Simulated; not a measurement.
# C (Fd-3m): the host for defect calculations, part 2 of 2

Aim: the runs on the perfect crystal C (Fd-3m) that a defect calculation needs first.

Plane-wave PAW DFT, PBEsol; relaxation of the host's cell and atoms; PAW set soft_1 (the session's first sound run).

So far. Step 3 (Dielectric tensors of the host): The electronic dielectric tensor is isotropic, 5.87. The static dielectric tensor is isotropic, 5.87.

### 5. Defect free supercell at the zone centre

Level of this step: plane-wave PAW DFT, PBEsol; single point of the defect-free host, a test of the k-point sampling; PAW set soft_1.

The supercell is run at the zone centre, to see how far that sampling misses the dense mesh.

System of this step: C (Fd-3m). The cell holds 128 atoms: 128 C. Cell: a = 10.052 Å, b = 10.052 Å, c = 10.052 Å, α = 60.0°, β = 60.0°, γ = 60.0°.

Input file pristine.sampling_gamma/input.yaml:

```yaml
crystal:
  lattice:
    - [0.0, 7.1075238969, 7.1075238969]
    - [7.1075238969, 0.0, 7.1075238969]
    - [7.1075238969, 7.1075238969, 0.0]
  atoms:
    - { symbol: C, position: [0.0, 0.0, 0.0] }
    - { symbol: C, position: [0.0625, 0.0625, 0.0625] }
    - { symbol: C, position: [0.0, 0.0, 0.25] }
    - { symbol: C, position: [0.0625, 0.0625, 0.3125] }
    - { symbol: C, position: [0.0, 0.0, 0.5] }
    - { symbol: C, position: [0.0625, 0.0625, 0.5625] }
    - { symbol: C, position: [0.0, 0.0, 0.75] }
    - { symbol: C, position: [0.0625, 0.0625, 0.8125] }
    - { symbol: C, position: [0.0, 0.25, 0.0] }
    - { symbol: C, position: [0.0625, 0.3125, 0.0625] }
    - { symbol: C, position: [0.0, 0.25, 0.25] }
    - { symbol: C, position: [0.0625, 0.3125, 0.3125] }
    - { symbol: C, position: [0.0, 0.25, 0.5] }
    - { symbol: C, position: [0.0625, 0.3125, 0.5625] }
    - { symbol: C, position: [0.0, 0.25, 0.75] }
    - { symbol: C, position: [0.0625, 0.3125, 0.8125] }
    - { symbol: C, position: [0.0, 0.5, 0.0] }
    - { symbol: C, position: [0.0625, 0.5625, 0.0625] }
    - { symbol: C, position: [0.0, 0.5, 0.25] }
    - { symbol: C, position: [0.0625, 0.5625, 0.3125] }
    - { symbol: C, position: [0.0, 0.5, 0.5] }
    - { symbol: C, position: [0.0625, 0.5625, 0.5625] }
    - { symbol: C, position: [0.0, 0.5, 0.75] }
    - { symbol: C, position: [0.0625, 0.5625, 0.8125] }
    - { symbol: C, position: [0.0, 0.75, 0.0] }
    - { symbol: C, position: [0.0625, 0.8125, 0.0625] }
    - { symbol: C, position: [0.0, 0.75, 0.25] }
    - { symbol: C, position: [0.0625, 0.8125, 0.3125] }
    - { symbol: C, position: [0.0, 0.75, 0.5] }
    - { symbol: C, position: [0.0625, 0.8125, 0.5625] }
[... 92 atom lines left out ...]
    - { symbol: C, position: [0.75, 0.75, 0.25] }
    - { symbol: C, position: [0.8125, 0.8125, 0.3125] }
    - { symbol: C, position: [0.75, 0.75, 0.5] }
    - { symbol: C, position: [0.8125, 0.8125, 0.5625] }
    - { symbol: C, position: [0.75, 0.75, 0.75] }
    - { symbol: C, position: [0.8125, 0.8125, 0.8125] }
basis:
  ecutwfc: 420
  xc_grid: 2
hamiltonian:
  xc: pbesol
  pseudopotentials: { kind: paw, paw: { folder: soft_1 }, xc_functional: pbe }
kpoints:
  mp_grid: { grid: [1, 1, 1] }
scf:
  occupations: { method: fermi_dirac, width: 0.01 }
  max_iter: 100
  lower_state_search: "off"
checkpoint:
  write: "../pristine.sampling_gamma.run"
  compress: false
  write_wavefunctions: false
  write_every: 100000
```

Started as:

```
> dft run input.yaml --threads 32 --pin off --max-ram 84787MiB --backend cuda --events-out ev --progress --plain --runs-dir out --max-vram 78GiB
```

Numbers of over 12 decimals in the logs are rounded to 6 here.

Output:

```text
[...]
GPU FFT provider: cuFFT
GPU libraries: cuBLAS 13.8.1, cuFFT 12.4.0, cuSOLVER 12.3.2
[...]
Crystal: 128 atoms, lattice volume = 718.100 Å³
Basis set: ecut = 420 eV, 14163 PW (Γ), exchange–correlation on 144×144×144 points (8 copies of the dense FFT grid, shifted against one another)
Bands: 384, of which v1, the nominal top of the filled ones, is band 256 counted from 1 (255 counted from 0)
Symmetry: 3072 space group operations
[...]
k-points: 1
[...]
GPU buffer pool allocated for 373248 grid points (all kernels)
[...]
SCF iter   1: F=—  HF=-31603.757671 eV  |Δ(HF+E_count)|=         —  Δρ=1.41e-1  dr2=9.94e1  Hψ=1537
[...]
SCF iter   4: F=—  HF=-31564.859962 eV  |Δ(HF+E_count)|=   1.16e-1  Δρ=5.46e-4  dr2=1.13e-3  Hψ=628
automatic band count: iteration 4 solves 297 bands in place of 384: the levels show a gap, and the empty bands left out lie too high to hold charge; the band table lists the bands solved (type scf.n_extra_bands for more)
SCF iter   5: F=—  HF=-31564.861557 eV  |Δ(HF+E_count)|=   1.60e-3  Δρ=7.98e-5  dr2=1.54e-5  Hψ=485
[...]
SCF iter   7: F=-31564.862319 eV  HF=-31564.862319 eV  |Δ(HF+E_count)|=   5.05e-8  Δρ=2.50e-7  dr2=1.04e-10  Hψ=738
SCF 1 converged in 7 iterations: F = -31564.862319 eV  dr2 = 1.04e-10
[...]
SCF converged after 7 iterations
Free energy (F): -31564.862319 eV
[...]
Internal energy: -31564.862319 eV  (E = F + TS)
E sigma→0 (E₀):  -31564.862319 eV
Fermi energy:    15.731142 eV
[...]
```

It took 1.1 s on 1 × NVIDIA GB200 with 32 threads of Arm Neoverse V2, shared host; peak memory 1.1 GiB; 2.3 s of CPU time.

### 6. Defect free supercell at the quarter point

The supercell is run at one point off the zone centre, to see how far that sampling misses the dense mesh.

pristine.sampling_quarter/input.yaml, as its differences from pristine.sampling_gamma/input.yaml of step 5:

```diff
@@ -50,3 +50,3 @@
 kpoints:
-  mp_grid: { grid: [1, 1, 1] }
+  mp_grid: { grid: [1, 1, 1], shift: [0.25, 0.25, 0.25] }
 scf:
@@ -56,3 +56,3 @@
 checkpoint:
-  write: "../pristine.sampling_gamma.run"
+  write: "../pristine.sampling_quarter.run"
   compress: false
```

Output:

```text
[...]
GPU FFT provider: cuFFT
GPU libraries: cuBLAS 13.8.1, cuFFT 12.4.0, cuSOLVER 12.3.2
[...]
Crystal: 128 atoms, lattice volume = 718.100 Å³
Basis set: ecut = 420 eV, 14163 PW (Γ), exchange–correlation on 144×144×144 points (8 copies of the dense FFT grid, shifted against one another)
Bands: 384, of which v1, the nominal top of the filled ones, is band 256 counted from 1 (255 counted from 0)
Symmetry: 768 space group operations
k-points: 1
[...]
GPU buffer pool allocated for 373248 grid points (all kernels)
[...]
SCF iter   1: F=—  HF=-31607.347646 eV  |Δ(HF+E_count)|=         —  Δρ=1.40e-1  dr2=9.76e1  Hψ=1670
[...]
SCF iter   7: F=-31569.309446 eV  HF=-31569.309446 eV  |Δ(HF+E_count)|=   7.28e-8  Δρ=2.33e-7  dr2=8.42e-11  Hψ=822
SCF 1 converged in 7 iterations: F = -31569.309446 eV  dr2 = 8.42e-11
[...]
SCF converged after 7 iterations
Free energy (F): -31569.309446 eV
[...]
Internal energy: -31569.309446 eV  (E = F + TS)
E sigma→0 (E₀):  -31569.309446 eV
Fermi energy:    15.700143 eV
[...]
```

Wall time 1.6 s (1 × NVIDIA GB200 with 32 threads); peak memory 1.2 GiB.

### 7. Outcome

```yaml
primitive_cell_vectors_lengths: 2.513, 2.513, 2.513 Å
electronic_dielectric_constant: 5.87
static_dielectric_constant: 5.87
gap_on_the_k_mesh_of_the_response_run_pbesol: 4.03 eV
energy_an_atom_at_the_zone_centre_alone_less_that_on_the_dense_mesh: 0.068 eV
energy_an_atom_at_one_point_at_less_that_on_the_dense_mesh: 0.034 eV
```

**Reading.** The k-mesh can miss the band edges, so this gap is an upper bound at this level. All at zero temperature.

[Logs are printed without paths, hosts, clocks, repeated set-up lines and the standing remarks that a program may print on its own settings, such as how far it seeks lower states.]

[Hosts, paths, dates, database ids (printed as entryN), source tags and the programs' standing remarks are cut or masked in the printed files.]

[Runs of the host that timed out are not shown.]

[For some hosts the program warned that the k-mesh of the response run may be too coarse for force constants and the static dielectric constant; such warnings are not always shown.]
